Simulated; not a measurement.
## Be_B in BAs (F-43m), charge −1

Aim: the structure, spin and electronic states of Be_B in BAs (F-43m) with charge −1. The model is a cell of 64 host atoms with 1 B taken out and 1 Be put in.

Main program and level: unnamed code; plane-wave PAW DFT, PBE; relaxation and single points of a defect supercell at fixed charge in a uniform background.

**1. Starting point**

The cell holds 64 atoms: 31 B, 32 As and 1 Be. Its edges and angles: a = 9.619 Å, b = 9.619 Å, c = 9.619 Å, α = 90.0°, β = 90.0°, γ = 90.0°. It derives from BAs (space group F-43m). Nearest the centre at fractional (0.500, 0.500, 0.500): Be57 at 0.00 Å, As8 at 2.08 Å, As46 at 2.08 Å, As31 at 2.08 Å, As53 at 2.08 Å, B58 at 3.40 Å, B60 at 3.40 Å, B59 at 3.40 Å. The cell carries charge −1.

Structure file:

```xyz
64
Lattice="9.6186 0.0000 0.0000 0.0000 0.0000 -9.6186 0.0000 9.6186 0.0000" Properties=species:S:1:pos:R:3 pbc="T T T"
B     0.0000    0.0000    0.0000
B     0.0000    2.4047   -2.4047
B     2.4047    2.4047    0.0000
B     2.4047    0.0000   -2.4047
As    1.2023    3.6070   -1.2023
As    1.2023    1.2023   -3.6070
As    3.6070    1.2023   -1.2023
As    3.6070    3.6070   -3.6070
B     0.0000    4.8093    0.0000
B     0.0000    7.2140   -2.4047
B     2.4047    7.2140    0.0000
B     2.4047    4.8093   -2.4047
As    1.2023    8.4163   -1.2023
As    1.2023    6.0116   -3.6070
As    3.6070    6.0116   -1.2023
As    3.6070    8.4163   -3.6070
B     0.0000    0.0000   -4.8093
B     0.0000    2.4047   -7.2140
B     2.4047    2.4047   -4.8093
B     2.4047    0.0000   -7.2140
As    1.2023    3.6070   -6.0116
As    1.2023    1.2023   -8.4163
As    3.6070    1.2023   -6.0116
As    3.6070    3.6070   -8.4163
B     0.0000    4.8093   -4.8093
B     0.0000    7.2140   -7.2140
B     2.4047    7.2140   -4.8093
B     2.4047    4.8093   -7.2140
As    1.2023    8.4163   -6.0116
As    1.2023    6.0116   -8.4163
As    3.6070    6.0116   -6.0116
As    3.6070    8.4163   -8.4163
B     4.8093    0.0000    0.0000
B     4.8093    2.4047   -2.4047
B     7.2140    2.4047    0.0000
B     7.2140    0.0000   -2.4047
As    6.0116    3.6070   -1.2023
As    6.0116    1.2023   -3.6070
As    8.4163    1.2023   -1.2023
As    8.4163    3.6070   -3.6070
B     4.8093    4.8093    0.0000
B     4.8093    7.2140   -2.4047
B     7.2140    7.2140    0.0000
B     7.2140    4.8093   -2.4047
As    6.0116    8.4163   -1.2023
As    6.0116    6.0116   -3.6070
As    8.4163    6.0116   -1.2023
As    8.4163    8.4163   -3.6070
B     4.8093    0.0000   -4.8093
B     4.8093    2.4047   -7.2140
B     7.2140    2.4047   -4.8093
B     7.2140    0.0000   -7.2140
As    6.0116    3.6070   -6.0116
As    6.0116    1.2023   -8.4163
As    8.4163    1.2023   -6.0116
As    8.4163    3.6070   -8.4163
Be    4.8093    4.8093   -4.8093
B     4.8093    7.2140   -7.2140
B     7.2140    7.2140   -4.8093
B     7.2140    4.8093   -7.2140
As    6.0116    8.4163   -6.0116
As    6.0116    6.0116   -8.4163
As    8.4163    6.0116   -6.0116
As    8.4163    8.4163   -8.4163
```

The host's dielectric constants go in as inputs: 9.86 for the electrons alone, 9.94 with the ions, from a response run on this crystal (DFPT, PBE) at that run's own cell.

The cell's shortest repeat is 9.6 Å.

**2. Relaxing the atoms, PBE**

Random displacements of about 0.03 Å break the site symmetry at the start, so that the relaxation can reach a distorted minimum if there is one. Forces are taken at the zone centre alone. The cell holds 1 electron more than the neutral one, with a uniform background that keeps it neutral on the whole.

File qm1.relax_smeared/input.yaml:

```yaml
crystal:
  lattice:
    - [4.80930556, 0.0, 0.0]
    - [0.0, 0.0, -4.80930556]
    - [0.0, 4.80930556, 0.0]
  atoms:
    - { symbol: B, position: [0.0, 0.0, 0.0] }
    - { symbol: B, position: [0.0, 0.5, 0.5] }
    - { symbol: B, position: [0.5, 0.0, 0.5] }
    - { symbol: B, position: [0.5, 0.5, 0.0] }
    - { symbol: As, position: [0.25, 0.25, 0.75] }
    - { symbol: As, position: [0.25, 0.75, 0.25] }
    - { symbol: As, position: [0.75, 0.25, 0.25] }
    - { symbol: As, position: [0.75, 0.75, 0.75] }
  supercell: [2, 2, 2]
  defects: [{ substitution: { at: 56, symbol: Be } }]
total_charge: -1
basis:
  ecutwfc: 420
  xc_grid: 2
hamiltonian:
  xc: pbe
  pseudopotentials: { kind: paw, paw: { folder: soft_1 } }
kpoints:
  mp_grid: { grid: [1, 1, 1] }
scf:
  occupations: { method: fermi_dirac, width: 0.01 }
  max_iter: 80
output:
  forces: true
  charged_corrections: { epsilon: 9.86, static_epsilon: 9.94 }
relax:
  f_tol: 0.008
  max_steps: 80
  random_displacement: { amplitude: 0.03, seed: 5 }
checkpoint:
  write: "../qm1.relax_smeared.run"
  compress: false
  write_wavefunctions: true
  write_every: 100000
```

On the command line:

```bash
dft run input.yaml --threads 4 --pin off --max-ram 7536MiB --backend cpu --events-out ev --progress --plain --runs-dir out
```

Numbers of over 12 decimals in the logs are rounded to 6 here.

What it wrote:

```text
[... repeated set-up lines and file paths are left out, and long positions are rounded to six places ...]
Engine: dft, aarch64-unknown-linux-gnu
Pseudopotentials: kind: paw
Pseudopotential: B, paw, valence charge 3, recommended cutoff 420 eV (normal), soft_1/B.paw
Pseudopotential: As, paw, valence charge 15, recommended cutoff 420 eV (normal), soft_1/As.paw
Pseudopotential: Be, paw, valence charge 2, recommended cutoff 420 eV (normal), soft_1/Be.paw
Functional definition: PBE
  parameter kappa = 0.804
  parameter beta = 0.066725
  exchange = pbe_x(kappa = kappa, mu = beta*pi^2/3)
  correlation = pbe_c(beta = beta)
Crystal: 64 atoms, lattice volume = 889.892 Å³
Basis set: ecut = 420 eV, 17365 PW (Γ), exchange–correlation on 144×144×144 points (8 copies of the dense FFT grid, shifted against one another)
Bands: 352, of which v1, the nominal top of the filled ones, is band 288 counted from 1 (287 counted from 0)
Symmetry: 1 space group operations
k-points: 1
Non-local potential: B, projectors of the file, l = 0: 2, l = 1: 2, l = 2: 1
Non-local potential: As, projectors of the file, l = 0: 2, l = 1: 2, l = 2: 3, l = 3: 1
Non-local potential: Be, projectors of the file, l = 0: 2, l = 1: 2, l = 2: 1
PAW form: soft (Blöchl's): semilocal exchange-correlation on the pseudo side does not see the compensation charge
PAW one-centre angular grid: B, 110 points (default); XC on 64 Gauss nodes
PAW one-centre angular grid: As, 590 points (default); XC on 64 Gauss nodes
PAW one-centre angular grid: Be, 110 points (default); XC on 64 Gauss nodes
Initial density: superposition of atomic densities (chi_scale 0.1, normalization cell, long waves kept (reshape's long-wave potential 0.05 eV rms))
Initial wavefunctions: pseudopotential atomic-orbital guess
Functional: x = pbe(κ = 0.804, μ = 0.219515), c = pbe(β = 0.066725)
SCF iter   1: F=—  HF=-160328.232255 eV  |F-HF|=—  |Δ(HF+E_count)|=         —  Δρ=7.89e-2  dr2=7.49e1  ethr=3.10e-3  ⟨swp⟩=6.0  Hψ=1345  notcnv=0
preconditioner: auto → Resta (q_TF=auto, 2.537 Å⁻¹)  ε∞=4.6  [insulator: Δε(μ)=1.795 eV  Ē_g=10.455 eV  σ=0.010 eV  W_gap=1.00  n_scr=250 (ndim 8)  ℏωp=19.9 eV  f_vac=0.000  D(μ)=0.00/eV (n_scr^D=0)  ε∞_Penn≈4.6]
SCF iter   2: F=—  HF=-160309.600811 eV  |F-HF|=—  |Δ(HF+E_count)|=    1.86e1  Δρ=3.50e-2  dr2=1.27e1  ethr=3.10e-3  ⟨swp⟩=3.0  Hψ=556  notcnv=0  defer=52
SCF iter   3: F=—  HF=-160306.509007 eV  |F-HF|=—  |Δ(HF+E_count)|=    3.09e0  Δρ=1.04e-2  dr2=1.06e0  ethr=2.20e-3  ⟨swp⟩=2.0  Hψ=408  notcnv=0  defer=52
SCF iter   4: F=—  HF=-160306.438806 eV  |F-HF|=—  |Δ(HF+E_count)|=   7.02e-2  Δρ=3.01e-3  dr2=1.15e-1  ethr=1.84e-4  ⟨swp⟩=3.0  Hψ=710  notcnv=0  defer=52
SCF iter   5: F=—  HF=-160306.424231 eV  |F-HF|=—  |Δ(HF+E_count)|=   1.46e-2  Δρ=1.23e-3  dr2=1.03e-2  ethr=2.00e-5  ⟨swp⟩=3.0  Hψ=606  notcnv=0  defer=52
SCF iter   6: F=—  HF=-160306.441011 eV  |F-HF|=—  |Δ(HF+E_count)|=   1.68e-2  Δρ=2.04e-4  dr2=3.02e-4  ethr=1.78e-6  ⟨swp⟩=4.0  Hψ=612  notcnv=0  defer=52
SCF iter   7: F=—  HF=-160306.441207 eV  |F-HF|=—  |Δ(HF+E_count)|=   1.96e-4  Δρ=4.46e-5  dr2=2.06e-5  ethr=5.24e-8  ⟨swp⟩=2.0  Hψ=588  notcnv=0  defer=52
SCF iter   8: F=—  HF=-160306.441234 eV  |F-HF|=—  |Δ(HF+E_count)|=   2.74e-5  Δρ=1.30e-5  dr2=2.55e-6  ethr=3.57e-9  ⟨swp⟩=2.0  Hψ=588  notcnv=0  defer=52
SCF iter   9: F=-160306.441235 eV  HF=-160306.441235 eV  |F-HF|=2.31e-8  |Δ(HF+E_count)|=   1.54e-6  Δρ=3.95e-6  dr2=1.63e-7  ethr=2.78e-10  ⟨swp⟩=5.0  Hψ=1287  notcnv=0
SCF 1 converged in 9 iterations: F = -160306.441235 eV  dr2 = 1.63e-7
  greatest PAW one-centre occupation: 0.999 electrons in one spin orbital (limit 2), on the As atom at site 53 (counted from 0), in its partial waves of l = 2
relax step   1: F+E_penalty+E_count = -160306.44123550 eV  Δ(F+E_penalty+E_count) = +0.000e0 eV  max|allowed force component| = 1.143e0 eV/Å  Δτ_max = 0.0000 Å  (9 SCF iters, dr2 threshold 1.60e-6 eV, accepted)
[... the SCF cycles and remarks between the steps are left out from here to the last step ...]
relax step   2: F+E_penalty+E_count = -160306.97839930 eV  Δ(F+E_penalty+E_count) = -5.372e-1 eV  max|allowed force component| = 4.126e-1 eV/Å  Δτ_max = 0.0817 Å  (5 SCF iters, dr2 threshold 8.17e-5 eV, accepted)
relax step   3: F+E_penalty+E_count = -160307.13009495 eV  Δ(F+E_penalty+E_count) = -1.517e-1 eV  max|allowed force component| = 2.438e-2 eV/Å  Δτ_max = 0.0407 Å  (5 SCF iters, dr2 threshold 1.06e-5 eV, accepted)
SCF iter   1: F=—  HF=-160307.130924 eV  |F-HF|=—  |Δ(HF+E_count)|=         —  Δρ=1.36e-4  dr2=1.55e-4  ethr=2.95e-7  ⟨swp⟩=5.0  Hψ=713  notcnv=0  defer=52
SCF iter   2: F=—  HF=-160307.130892 eV  |F-HF|=—  |Δ(HF+E_count)|=   3.21e-5  Δρ=7.46e-5  dr2=4.33e-5  ethr=2.70e-8  ⟨swp⟩=2.0  Hψ=408  notcnv=0  defer=52
SCF iter   3: F=—  HF=-160307.130360 eV  |F-HF|=—  |Δ(HF+E_count)|=   5.33e-4  Δρ=1.32e-5  dr2=1.28e-6  ethr=7.52e-9  ⟨swp⟩=2.0  Hψ=440  notcnv=0  defer=52
SCF iter   4: F=—  HF=-160307.130360 eV  |F-HF|=—  |Δ(HF+E_count)|=   2.36e-7  Δρ=5.66e-6  dr2=2.20e-7  ethr=2.22e-10  ⟨swp⟩=2.0  Hψ=588  notcnv=0  defer=52
SCF iter   5: F=-160307.130360 eV  HF=-160307.130360 eV  |F-HF|=8.53e-9  |Δ(HF+E_count)|=   8.09e-8  Δρ=1.72e-6  dr2=3.37e-8  ethr=1.11e-11  ⟨swp⟩=5.0  Hψ=1221  notcnv=0
SCF 4 converged in 5 iterations: F = -160307.130360 eV  dr2 = 3.37e-8
relax step   4: F+E_penalty+E_count = -160307.13035964 eV  Δ(F+E_penalty+E_count) = -2.647e-4 eV  max|allowed force component| = 3.335e-4 eV/Å  Δτ_max = 0.0027 Å  (5 SCF iters, accepted)
NSCF: frozen V_eff on 1 k-points
the band table was solved once a step of the walk had ended and its energy, with any forces and stress, was formed, with the checks that follow a solve (1318 applications of the Hamiltonian). They found nothing against the state; [...]
SCF converged after 5 iterations
Free energy (F): -160307.130360 eV
Harris-Foulkes:  -160307.130360 eV  (|F-HF|=8.53e-9)
Internal energy: -160307.130360 eV  (E = F + TS)
E sigma→0 (E₀):  -160307.130360 eV
Fermi energy:    11.163987 eV
--- Per-component energies (eV) ---
  E_band       = -7084.252877
  E_kinetic    = 4697.922915
  E_local      = -63235.722377  (includes V_loc(G=0)·N_el)
  E_nonlocal   = -12306.605055
  E_hartree    = 35536.502401
  E_xc         = -3301.756453
  E_vxc        = -3595.244090  (∫ρ·V_xc dr)
  E_paw        = -66938.499147  (= ΣΔE_a)
  E_vpaw       = -3717.611012  (= ΣTr[D̂ρ^β])
  E_aug_tail   = -0.000158  (compensation charges beyond the density's cutoff)
  E_ewald      = -54758.972486
  E_smearing   = -0.000000  (= −TS)
  E_closure    = -0.000000  (closes the sum)
  E_deformation_potential = -16.614651  (in the stress; not in F)
  Σ components = -160307.130360   (vs F -160307.130360, Δ=0.00e0)
--- Forces (eV/Å), atoms counted from 1 ---
  atom   1  B     -0.00000418     0.00005359    -0.00012448
  atom   2  B     -0.00003068     0.00015756    -0.00009827
  [... 5 atoms left out ...]
  atom   8  As     0.00002178    -0.00000103     0.00002072
  [... 3 atoms left out ...]
  atom  12  B     -0.00017819     0.00000102    -0.00003282
  [... 6 atoms left out ...]
  atom  19  B      0.00000735    -0.00010301    -0.00006042
  [... 7 atoms left out ...]
  atom  27  B     -0.00002177     0.00009363    -0.00008979
  [... 3 atoms left out ...]
  atom  31  As     0.00010757     0.00006668    -0.00033231
  [... 10 atoms left out ...]
  atom  42  B      0.00007839     0.00033350     0.00020973
  [... 1 atom left out ...]
  atom  44  B      0.00002277     0.00005281     0.00001201
  [... 1 atom left out ...]
  atom  46  As    -0.00001870     0.00007302    -0.00004957
  [... 6 atoms left out ...]
  atom  53  As     0.00018282    -0.00006104     0.00015368
  [... 3 atoms left out ...]
  atom  57  Be    -0.00002717     0.00007413    -0.00018950
  [... 7 atoms left out ...]
  max |Σ_I F_I| component: 1.37e-5 eV/Å
--- Charged-cell corrections in eV (Makov–Payne, q = -1.000 e, ε = 9.940) ---
  F (periodic)     = -160307.130360  (uncorrected; the corrections below are reported, never added to it)
  E_corr1          = +0.213662  (monopole, q²α_M/2εL)
  F Makov-Payne    = -160306.916697  (F + E_corr1; no measured alignment; for a localised charge, not one spread in a band: unchecked)
  no potential alignment in this run, which stands beside a crystal: run the host's input off dft write-host-input, and read the two finished runs by dft place-levels (neither reads a slab, a wire or a sheet, whose cell leaves a vacuum)
--- Band table (eV) ---
  k-point 0: bands = ["-25.4785", "-25.4750", "-25.4750", "-25.4750", [... 344 left out ...] "16.4270", "16.4270", "16.4537", "16.4537"]
--- Relaxed structure (4 steps of the walk, 4 accepted, 0 SCFs on fresh bases) ---
  F+E_penalty+E_count = -160307.13035964 eV   max|allowed force component| = 3.335e-4 eV/Å
  atoms:
    - { symbol: B, position: [0.000115, 0.000314, 2.4122441067028048e-5] }
    - { symbol: B, position: [-4.7622556363322335e-5, 0.250458, 0.250167] }
    [... 5 atoms left out ...]
    - { symbol: As, position: [0.371463, 0.371665, 0.371375] }
    [... 3 atoms left out ...]
    - { symbol: B, position: [0.248695, 0.248899, 0.498267] }
    [... 6 atoms left out ...]
    - { symbol: B, position: [0.248696, 0.498557, 0.248610] }
    [... 7 atoms left out ...]
    - { symbol: B, position: [0.248693, 0.502070, 0.751442] }
    [... 3 atoms left out ...]
    - { symbol: As, position: [0.371462, 0.628957, 0.628673] }
    [... 10 atoms left out ...]
    - { symbol: B, position: [0.501869, 0.248903, 0.751436] }
    [... 1 atom left out ...]
    - { symbol: B, position: [0.751531, 0.248897, 0.501781] }
    [... 1 atom left out ...]
    - { symbol: As, position: [0.628765, 0.371667, 0.628671] }
    [... 6 atoms left out ...]
    - { symbol: As, position: [0.628758, 0.628968, 0.371376] }
    [... 3 atoms left out ...]
    - { symbol: Be, position: [0.500114, 0.500312, 0.500022] }
    [... 7 atoms left out ...]
```

Run time: 33 s. Hardware: 4 threads of Arm Neoverse V1, shared host; peak memory 1.3 GiB.

Relaxation path:

| step | energy less that of the first step (eV) | largest force component (eV/Å) |
| --- | --- | --- |
| 1 | 0.0000 | 1.1432 |
| 2 | -0.5372 | 0.4126 |
| 3 | -0.6889 | 0.0244 |
| 4 | -0.6891 | 0.0003 |

The atoms that moved most (Å, from the sites as typed, ahead of the random displacement, the mean shift of all atoms taken out):

| atom | dx | dy | dz | length |
| --- | --- | --- | --- | --- |
| As8 | -0.035 | -0.035 | 0.035 | 0.061 |
| As53 | 0.035 | -0.035 | -0.035 | 0.061 |
| As46 | 0.035 | 0.035 | 0.035 | 0.061 |
| As31 | -0.035 | 0.035 | -0.035 | 0.061 |
| B50 | 0.017 | -0.014 | -0.014 | 0.026 |
| B34 | -0.017 | -0.014 | 0.014 | 0.026 |
| B44 | 0.014 | 0.017 | 0.014 | 0.026 |
| B27 | -0.014 | 0.014 | -0.017 | 0.026 |

The largest force component ends at 0.0003 eV/Å, within the tolerance of 0.008 eV/Å. The energy fell by 0.69 eV, counted from the randomly displaced start.

Neighbours of Be57 at the end:

| atom | distance (Å) |
| --- | --- |
| As8 | 2.143 |
| As46 | 2.143 |
| As53 | 2.143 |
| As31 | 2.143 |
| B42 | 3.420 |
| B51 | 3.420 |
| B34 | 3.420 |
| B19 | 3.420 |
| B44 | 3.420 |
| B12 | 3.420 |
| B28 | 3.420 |
| B58 | 3.420 |
| B60 | 3.420 |
| B59 | 3.420 |
| B50 | 3.420 |
| B27 | 3.420 |

(Part 1 of 2 ends here.)

[Logs are printed without paths, hosts, clocks, repeated set-up lines and the standing remarks that a program may print on its own settings, such as how far it seeks lower states.]

[Hosts, paths, dates, database ids (printed as entryN), source tags and the programs' standing remarks are cut or masked in the printed files.]

[A defect's name tells the site on which it was built; relaxed atoms can leave that site.]

[For some hosts the program warned that the k-mesh of the response run may be too coarse for force constants and the static dielectric constant; such warnings are not shown here.]
